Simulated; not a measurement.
# K2S (Fm-3m): the host for defect calculations

Aim: the runs on the perfect crystal K2S (Fm-3m) that a defect calculation needs first.

Method: plane-wave PAW DFT, PBEsol; relaxation of the defect-free supercell from random displacements, a test of the host's stability.

## Step 1: The structure

The cell holds 54 atoms: 36 K and 18 S. Its edges and angles: a = 10.373 Å, b = 15.560 Å, c = 15.560 Å, α = 60.0°, β = 60.0°, γ = 60.0°.

## Step 2: Defect free supercell relaxed from displaced atoms

The input displaces the atoms at random before the relaxation, so that it can leave a symmetric saddle if there is one.

Input file pristine.rattled/input.yaml:

```yaml
crystal:
  lattice:
    - [0.0, 7.3348350176, 7.3348350176]
    - [11.0022525264, 0.0, 11.0022525264]
    - [11.0022525264, 11.0022525264, 0.0]
  atoms:
    - { symbol: K, position: [0.375, 0.25, 0.25] }
    - { symbol: K, position: [0.125, 0.0833333333, 0.0833333333] }
    - { symbol: S, position: [0.0, 0.0, 0.0] }
    - { symbol: K, position: [0.375, 0.25, 0.5833333333] }
    - { symbol: K, position: [0.125, 0.0833333333, 0.4166666667] }
    - { symbol: S, position: [0.0, 0.0, 0.3333333333] }
    - { symbol: K, position: [0.375, 0.25, 0.9166666667] }
    - { symbol: K, position: [0.125, 0.0833333333, 0.75] }
    - { symbol: S, position: [0.0, 0.0, 0.6666666667] }
    - { symbol: K, position: [0.375, 0.5833333333, 0.25] }
    - { symbol: K, position: [0.125, 0.4166666667, 0.0833333333] }
    - { symbol: S, position: [0.0, 0.3333333333, 0.0] }
    - { symbol: K, position: [0.375, 0.5833333333, 0.5833333333] }
    - { symbol: K, position: [0.125, 0.4166666667, 0.4166666667] }
    - { symbol: S, position: [0.0, 0.3333333333, 0.3333333333] }
    - { symbol: K, position: [0.375, 0.5833333333, 0.9166666667] }
    - { symbol: K, position: [0.125, 0.4166666667, 0.75] }
    - { symbol: S, position: [0.0, 0.3333333333, 0.6666666667] }
    - { symbol: K, position: [0.375, 0.9166666667, 0.25] }
    - { symbol: K, position: [0.125, 0.75, 0.0833333333] }
    - { symbol: S, position: [0.0, 0.6666666667, 0.0] }
    - { symbol: K, position: [0.375, 0.9166666667, 0.5833333333] }
    - { symbol: K, position: [0.125, 0.75, 0.4166666667] }
    - { symbol: S, position: [0.0, 0.6666666667, 0.3333333333] }
    - { symbol: K, position: [0.375, 0.9166666667, 0.9166666667] }
    - { symbol: K, position: [0.125, 0.75, 0.75] }
    - { symbol: S, position: [0.0, 0.6666666667, 0.6666666667] }
    - { symbol: K, position: [0.875, 0.25, 0.25] }
    - { symbol: K, position: [0.625, 0.0833333333, 0.0833333333] }
    - { symbol: S, position: [0.5, 0.0, 0.0] }
    - { symbol: K, position: [0.875, 0.25, 0.5833333333] }
    - { symbol: K, position: [0.625, 0.0833333333, 0.4166666667] }
    - { symbol: S, position: [0.5, 0.0, 0.3333333333] }
    - { symbol: K, position: [0.875, 0.25, 0.9166666667] }
    - { symbol: K, position: [0.625, 0.0833333333, 0.75] }
    - { symbol: S, position: [0.5, 0.0, 0.6666666667] }
    - { symbol: K, position: [0.875, 0.5833333333, 0.25] }
    - { symbol: K, position: [0.625, 0.4166666667, 0.0833333333] }
    - { symbol: S, position: [0.5, 0.3333333333, 0.0] }
    - { symbol: K, position: [0.875, 0.5833333333, 0.5833333333] }
    - { symbol: K, position: [0.625, 0.4166666667, 0.4166666667] }
    - { symbol: S, position: [0.5, 0.3333333333, 0.3333333333] }
    - { symbol: K, position: [0.875, 0.5833333333, 0.9166666667] }
    - { symbol: K, position: [0.625, 0.4166666667, 0.75] }
    - { symbol: S, position: [0.5, 0.3333333333, 0.6666666667] }
    - { symbol: K, position: [0.875, 0.9166666667, 0.25] }
    - { symbol: K, position: [0.625, 0.75, 0.0833333333] }
    - { symbol: S, position: [0.5, 0.6666666667, 0.0] }
    - { symbol: K, position: [0.875, 0.9166666667, 0.5833333333] }
    - { symbol: K, position: [0.625, 0.75, 0.4166666667] }
    - { symbol: S, position: [0.5, 0.6666666667, 0.3333333333] }
    - { symbol: K, position: [0.875, 0.9166666667, 0.9166666667] }
    - { symbol: K, position: [0.625, 0.75, 0.75] }
    - { symbol: S, position: [0.5, 0.6666666667, 0.6666666667] }
basis:
  ecutwfc: 420
  xc_grid: 2
hamiltonian:
  xc: pbesol
kpoints:
  mp_grid: { grid: [1, 1, 1], shift: [0.25, 0.25, 0.25] }
scf:
  occupations: { method: fermi_dirac, width: 0.01 }
  max_iter: 80
output:
  forces: true
relax:
  f_tol: 0.01
  max_steps: 120
  random_displacement: { amplitude: 0.08, seed: 3985 }
checkpoint:
  write: "../pristine.rattled.run"
  compress: false
  write_wavefunctions: false
  write_every: 100000
```

Launch:

```console
dft run input.yaml --threads 4 --pin off --max-ram 7536MiB --backend cpu --events-out ev --progress --plain --runs-dir out
```

Numbers of over 12 decimals in the logs are rounded to 6 here.

Output:

```text
[... repeated set-up lines and file paths are left out, and long positions are rounded to six places ...]
Engine: dft, aarch64-unknown-linux-gnu
Pseudopotentials: kind: paw
Pseudopotential: K, paw, valence charge 9, recommended cutoff 420 eV (normal), K.paw
Pseudopotential: S, paw, valence charge 6, recommended cutoff 420 eV (normal), S.paw
Functional definition: PBEsol
  exchange = pbesol_x
  correlation = pbesol_c
Crystal: 54 atoms, lattice volume = 1775.757 Å³
Basis set: ecut = 420 eV, 34651 PW (Γ), exchange–correlation on 144×216×216 points (8 copies of the dense FFT grid, shifted against one another)
Bands: 270, of which v1, the nominal top of the filled ones, is band 216 counted from 1 (215 counted from 0)
Symmetry: 1 space group operations
k-points: 1
Non-local potential: K, projectors of the file, l = 0: 3, l = 1: 2, l = 2: 2
Non-local potential: S, projectors of the file, l = 0: 2, l = 1: 2, l = 2: 2
PAW form: soft (Blöchl's): semilocal exchange-correlation on the pseudo side does not see the compensation charge
PAW frozen core: K, regenerated for the run's functional, and the local potential with it (the file was generated under x = pbe(κ = 0.804, μ = 0.219515), c = pbe(β = 0.066725))
PAW frozen core: S, regenerated for the run's functional, and the local potential with it (the file was generated under x = pbe(κ = 0.804, μ = 0.219515), c = pbe(β = 0.066725))
PAW one-centre angular grid: K, 110 points (default); XC on 64 Gauss nodes
PAW one-centre angular grid: S, 110 points (default); XC on 64 Gauss nodes
Initial density: superposition of atomic densities (neutral atoms: chi_scale 0, normalization atom), corrected by the library's trained network
Initial wavefunctions: pseudopotential atomic-orbital guess
Functional: x = pbesol(κ = 0.804, μ = 0.123457), c = pbesol(β = 0.046)
SCF iter   1: F=—  HF=-70563.050654 eV  |F-HF|=—  |Δ(HF+E_count)|=         —  Δρ=2.89e-3  dr2=2.11e-1  ethr=1.77e-3  ⟨swp⟩=6.0  Hψ=1025  notcnv=0  defer=35
preconditioner: auto → Resta (q_TF=auto, 2.156 Å⁻¹)  ε∞=2.5  [insulator: Δε(μ)=2.499 eV  Ē_g=13.583 eV  σ=0.010 eV  W_gap=1.00  n_scr=312 (ndim 8)  ℏωp=16.7 eV  f_vac=0.133  D(μ)=0.00/eV (n_scr^D=0)  ε∞_Penn≈2.5]
SCF iter   2: F=—  HF=-70562.952715 eV  |F-HF|=—  |Δ(HF+E_count)|=   9.79e-2  Δρ=9.18e-4  dr2=1.33e-2  ethr=4.89e-5  ⟨swp⟩=2.0  Hψ=479  notcnv=0  defer=50
SCF iter   3: F=—  HF=-70562.950964 eV  |F-HF|=—  |Δ(HF+E_count)|=   1.75e-3  Δρ=3.32e-4  dr2=1.63e-3  ethr=3.07e-6  ⟨swp⟩=2.0  Hψ=404  notcnv=0  defer=50
SCF iter   4: F=—  HF=-70562.951690 eV  |F-HF|=—  |Δ(HF+E_count)|=   7.26e-4  Δρ=5.19e-5  dr2=7.00e-5  ethr=3.77e-7  ⟨swp⟩=3.0  Hψ=440  notcnv=0  defer=50
SCF iter   5: F=—  HF=-70562.951781 eV  |F-HF|=—  |Δ(HF+E_count)|=   9.14e-5  Δρ=2.39e-5  dr2=1.87e-5  ethr=1.62e-8  ⟨swp⟩=2.0  Hψ=380  notcnv=0  defer=50
SCF iter   6: F=-70562.951799 eV  HF=-70562.951795 eV  |F-HF|=3.82e-6  |Δ(HF+E_count)|=   1.38e-5  Δρ=7.29e-6  dr2=2.00e-6  ethr=5.79e-10  ⟨swp⟩=2.0  Hψ=890  notcnv=0
SCF 1 converged in 6 iterations: F = -70562.951799 eV  dr2 = 2.00e-6
  greatest PAW one-centre occupation: 0.987 electrons in one spin orbital (limit 2), on the K atom at site 49 (counted from 0), in its partial waves of l = 0
relax step   1: F+E_penalty+E_count = -70562.95179884 eV  Δ(F+E_penalty+E_count) = +0.000e0 eV  max|allowed force component| = 3.233e-1 eV/Å  Δτ_max = 0.0000 Å  (6 SCF iters, dr2 threshold 2.50e-6 eV, accepted)
[... the SCF cycles and remarks between the steps are left out from here to the last step ...]
relax step   2: F+E_penalty+E_count = -70563.31360989 eV  Δ(F+E_penalty+E_count) = -3.618e-1 eV  max|allowed force component| = 1.159e-1 eV/Å  Δτ_max = 0.0875 Å  (6 SCF iters, dr2 threshold 6.53e-6 eV, accepted)
relax step   3: F+E_penalty+E_count = -70563.35979655 eV  Δ(F+E_penalty+E_count) = -4.619e-2 eV  max|allowed force component| = 6.491e-3 eV/Å  Δτ_max = 0.0450 Å  (6 SCF iters, dr2 threshold 8.40e-7 eV, accepted)
iter 1 solved again at ethr=5.79e-11 eV; its pass at ethr=3.10e-3 eV (dr2=2.50e-7 eV) is discarded
SCF iter   1: F=—  HF=-70563.359995 eV  |F-HF|=—  |Δ(HF+E_count)|=         —  Δρ=2.67e-6  dr2=2.50e-7  ethr=5.79e-11  ⟨swp⟩=1.0  Hψ=633  notcnv=0  defer=46
SCF iter   2: F=—  HF=-70563.359797 eV  |F-HF|=—  |Δ(HF+E_count)|=   1.98e-4  Δρ=1.14e-6  dr2=5.61e-8  ethr=2.31e-11  ⟨swp⟩=2.0  Hψ=883  notcnv=0
SCF iter   3: F=-70563.359797 eV  HF=-70563.359797 eV  |F-HF|=4.27e-8  |Δ(HF+E_count)|=   1.09e-7  Δρ=6.02e-7  dr2=1.81e-8  ethr=1.30e-11  ⟨swp⟩=2.0  Hψ=656  notcnv=0
SCF 4 converged in 3 iterations: F = -70563.359797 eV  dr2 = 1.81e-8
relax step   4: F+E_penalty+E_count = -70563.35979669 eV  Δ(F+E_penalty+E_count) = -1.312e-7 eV  max|allowed force component| = 6.467e-3 eV/Å  Δτ_max = 0.0000 Å  (3 SCF iters, accepted)
SCF converged after 3 iterations
Free energy (F): -70563.359797 eV
Harris-Foulkes:  -70563.359797 eV  (|F-HF|=4.27e-8)
Internal energy: -70563.359797 eV  (E = F + TS)
E sigma→0 (E₀):  -70563.359797 eV
Fermi energy:    3.990333 eV
--- Per-component energies (eV) ---
  E_band       = -3998.718797
  E_kinetic    = 11073.766078
  E_local      = -24427.791684  (includes V_loc(G=0)·N_el)
  E_nonlocal   = 1002.890214
  E_hartree    = 8493.380021
  E_xc         = -6550.820244
  E_vxc        = -7485.587886  (∫ρ·V_xc dr)
  E_paw        = -37940.413986  (= ΣΔE_a)
  E_vpaw       = -1148.755664  (= ΣTr[D̂ρ^β])
  E_aug_tail   = -0.000078  (compensation charges beyond the density's cutoff)
  E_ewald      = -22219.369072
  E_core_change = 4.998953  (= ΣΔE_core)
  E_smearing   = -0.000000  (= −TS)
  E_closure    = -0.000000  (closes the sum)
  Σ components = -70563.359797   (vs F -70563.359797, Δ=0.00e0)
--- Forces (eV/Å), atoms counted from 1 ---
  atom   1  K      0.00098349     0.00014951    -0.00199290
  atom   2  K      0.00322344    -0.00003808    -0.00159796
  atom   3  S      0.00092261    -0.00079407     0.00208699
  atom   4  K     -0.00646782    -0.00078485     0.00023486
  atom   5  K      0.00285369     0.00329900    -0.00241087
  atom   6  S     -0.00067677    -0.00031660    -0.00016983
  atom   7  K     -0.00110177    -0.00174162    -0.00152363
  atom   8  K      0.00093779     0.00159235    -0.00004791
  atom   9  S      0.00061398    -0.00013471    -0.00113472
  atom  10  K      0.00026418     0.00488624    -0.00080368
  atom  11  K      0.00184858     0.00005376    -0.00184201
  atom  12  S     -0.00158653    -0.00178445     0.00167243
  atom  13  K     -0.00036629    -0.00293324    -0.00317208
  atom  14  K      0.00242247    -0.00054966     0.00167018
  atom  15  S      0.00062425    -0.00045916    -0.00032969
  atom  16  K      0.00268428     0.00012814    -0.00262337
  atom  17  K     -0.00275813     0.00270065    -0.00244831
  atom  18  S     -0.00024571    -0.00128701    -0.00072044
  atom  19  K      0.00033422     0.00060604     0.00059237
  atom  20  K     -0.00021477     0.00156591     0.00428725
  atom  21  S     -0.00011621     0.00040732    -0.00103781
  atom  22  K      0.00032910     0.00302694     0.00132153
  atom  23  K     -0.00102222     0.00039586     0.00042175
  atom  24  S      0.00056654     0.00106139     0.00127313
  atom  25  K      0.00221582    -0.00088689     0.00184460
  atom  26  K     -0.00093517     0.00058100     0.00161942
  atom  27  S     -0.00210071     0.00020973    -0.00131016
  atom  28  K     -0.00016018     0.00116850     0.00318449
  atom  29  K      0.00202646    -0.00303422    -0.00048863
  atom  30  S      0.00007990    -0.00094889     0.00061924
  atom  31  K      0.00082450    -0.00063667     0.00211661
  atom  32  K     -0.00199038    -0.00296144     0.00412161
  atom  33  S     -0.00051483    -0.00031997     0.00057306
  atom  34  K      0.00091568    -0.00158311    -0.00022964
  atom  35  K     -0.00018168     0.00197241     0.00127834
  atom  36  S     -0.00179853     0.00016898     0.00096571
  atom  37  K     -0.00057333    -0.00193844     0.00295302
  atom  38  K     -0.00010312     0.00046991     0.00123101
  atom  39  S     -0.00196788    -0.00198789     0.00029505
  atom  40  K      0.00052941     0.00192780    -0.00040625
  atom  41  K      0.00008010    -0.00017237    -0.00177076
  atom  42  S     -0.00177282     0.00034928    -0.00153356
  atom  43  K     -0.00251272     0.00258878     0.00334979
  atom  44  K      0.00302009    -0.00309251     0.00103021
  atom  45  S     -0.00116702     0.00036724     0.00148602
  atom  46  K     -0.00001716     0.00092224    -0.00244132
  atom  47  K     -0.00294190    -0.00259079    -0.00204689
  atom  48  S      0.00091060    -0.00215160    -0.00261032
  atom  49  K      0.00213368    -0.00075610    -0.00050997
  atom  50  K      0.00148182     0.00067228    -0.00344901
  atom  51  S      0.00149862    -0.00030902    -0.00086330
  atom  52  K      0.00176328     0.00206528    -0.00105916
  atom  53  K     -0.00094987     0.00134887    -0.00141933
  atom  54  S     -0.00188900    -0.00052895     0.00178080
  max |Σ_I F_I| component: 4.40e-5 eV/Å
--- Relaxed structure (4 steps of the walk, 4 accepted, 0 SCFs on fresh bases) ---
  F+E_penalty+E_count = -70563.35979669 eV   max|allowed force component| = 6.467e-3 eV/Å
  atoms:
    - { symbol: K, position: [0.376057, 0.249460, 0.250308] }
    - { symbol: K, position: [0.126038, 0.082760, 0.083539] }
    - { symbol: S, position: [0.000907, -0.000703, 0.000328] }
    - { symbol: K, position: [0.375366, 0.249780, 0.584041] }
    - { symbol: K, position: [0.125783, 0.082992, 0.416665] }
    - { symbol: S, position: [0.000683, -0.000505, 0.333657] }
    - { symbol: K, position: [0.375953, 0.249469, 0.917172] }
    - { symbol: K, position: [0.125614, 0.082881, 0.750292] }
    - { symbol: S, position: [0.000654, -0.000421, 0.666860] }
    - { symbol: K, position: [0.375560, 0.583022, 0.250206] }
    - { symbol: K, position: [0.125924, 0.416136, 0.083647] }
    - { symbol: S, position: [0.000748, 0.332769, 0.000529] }
    - { symbol: K, position: [0.376096, 0.582917, 0.583705] }
    - { symbol: K, position: [0.125707, 0.415985, 0.417142] }
    - { symbol: S, position: [0.000795, 0.332746, 0.333690] }
    - { symbol: K, position: [0.376178, 0.582775, 0.916849] }
    - { symbol: K, position: [0.125385, 0.416599, 0.750475] }
    - { symbol: S, position: [0.000709, 0.332868, 0.667141] }
    - { symbol: K, position: [0.375735, 0.916132, 0.250361] }
    - { symbol: K, position: [0.125352, 0.749344, 0.083791] }
    - { symbol: S, position: [0.000817, 0.666096, 0.000349] }
    - { symbol: K, position: [0.375444, 0.916186, 0.583611] }
    - { symbol: K, position: [0.125619, 0.749476, 0.417125] }
    - { symbol: S, position: [0.000649, 0.666117, 0.333705] }
    - { symbol: K, position: [0.375857, 0.915862, 0.917125] }
    - { symbol: K, position: [0.125497, 0.749477, 0.750482] }
    - { symbol: S, position: [0.000615, 0.666343, 0.667045] }
    - { symbol: K, position: [0.875459, 0.249408, 0.250455] }
    - { symbol: K, position: [0.626093, 0.082606, 0.083736] }
    - { symbol: S, position: [0.500886, -0.000575, 0.000376] }
    - { symbol: K, position: [0.875709, 0.249380, 0.583727] }
    - { symbol: K, position: [0.625291, 0.082773, 0.417469] }
    - { symbol: S, position: [0.500795, -0.000494, 0.333681] }
    - { symbol: K, position: [0.876159, 0.249310, 0.917111] }
    - { symbol: K, position: [0.625338, 0.082899, 0.750415] }
    - { symbol: S, position: [0.500426, -0.000409, 0.667138] }
    - { symbol: K, position: [0.875796, 0.582537, 0.250531] }
    - { symbol: K, position: [0.625614, 0.416147, 0.083873] }
    - { symbol: S, position: [0.501031, 0.332712, 0.000496] }
    - { symbol: K, position: [0.875700, 0.582890, 0.583616] }
    - { symbol: K, position: [0.625616, 0.416246, 0.417085] }
    - { symbol: S, position: [0.500538, 0.332923, 0.333886] }
    - { symbol: K, position: [0.875328, 0.582870, 0.917212] }
    - { symbol: K, position: [0.626005, 0.415952, 0.750522] }
    - { symbol: S, position: [0.500584, 0.332931, 0.667216] }
    - { symbol: K, position: [0.875968, 0.916250, 0.250240] }
    - { symbol: K, position: [0.625870, 0.749555, 0.083868] }
    - { symbol: S, position: [0.500821, 0.666149, 0.000385] }
    - { symbol: K, position: [0.875858, 0.916208, 0.583579] }
    - { symbol: K, position: [0.625898, 0.749663, 0.416843] }
    - { symbol: S, position: [0.500776, 0.666173, 0.333708] }
    - { symbol: K, position: [0.875932, 0.916177, 0.916721] }
    - { symbol: K, position: [0.625580, 0.749752, 0.750264] }
    - { symbol: S, position: [0.500716, 0.666204, 0.667071] }
```

It took 2.2 min on 4 threads of Arm Neoverse N1, shared host; peak memory 2.6 GiB; 7.7 min of CPU time.

Relaxation path:

| step | energy less that of the first step (eV) | largest force component (eV/Å) |
| --- | --- | --- |
| 1 | 0.0000 | 0.3233 |
| 2 | -0.3618 | 0.1159 |
| 3 | -0.4080 | 0.0065 |
| 4 | -0.4080 | 0.0065 |

The relaxation ends 7.6 meV an atom lower than the displaced start, with a largest force component of 0.0065 eV/Å.

## Step 3: Outcome

- symmetric supercell less the displaced and relaxed one: 0.000 eV

The energy fell by 0.408 eV from the randomly displaced start; against the sites as typed, K4 ends farthest off, by 0.01 Å, once the mean shift is taken out. The displaced cell ends within 0.01 eV of the symmetric one, so no lower structure shows in this supercell. All at zero temperature.

[Logs are printed without paths, hosts, clocks, repeated set-up lines and the standing remarks that a program may print on its own settings, such as how far it seeks lower states.]

[Hosts, paths, dates, database ids (printed as entryN), source tags and the programs' standing remarks are cut or masked in the printed files.]

[Runs of the host that timed out are not shown.]

[For some hosts the program warned that the k-mesh of the response run may be too coarse for force constants and the static dielectric constant; such warnings are not always shown.]
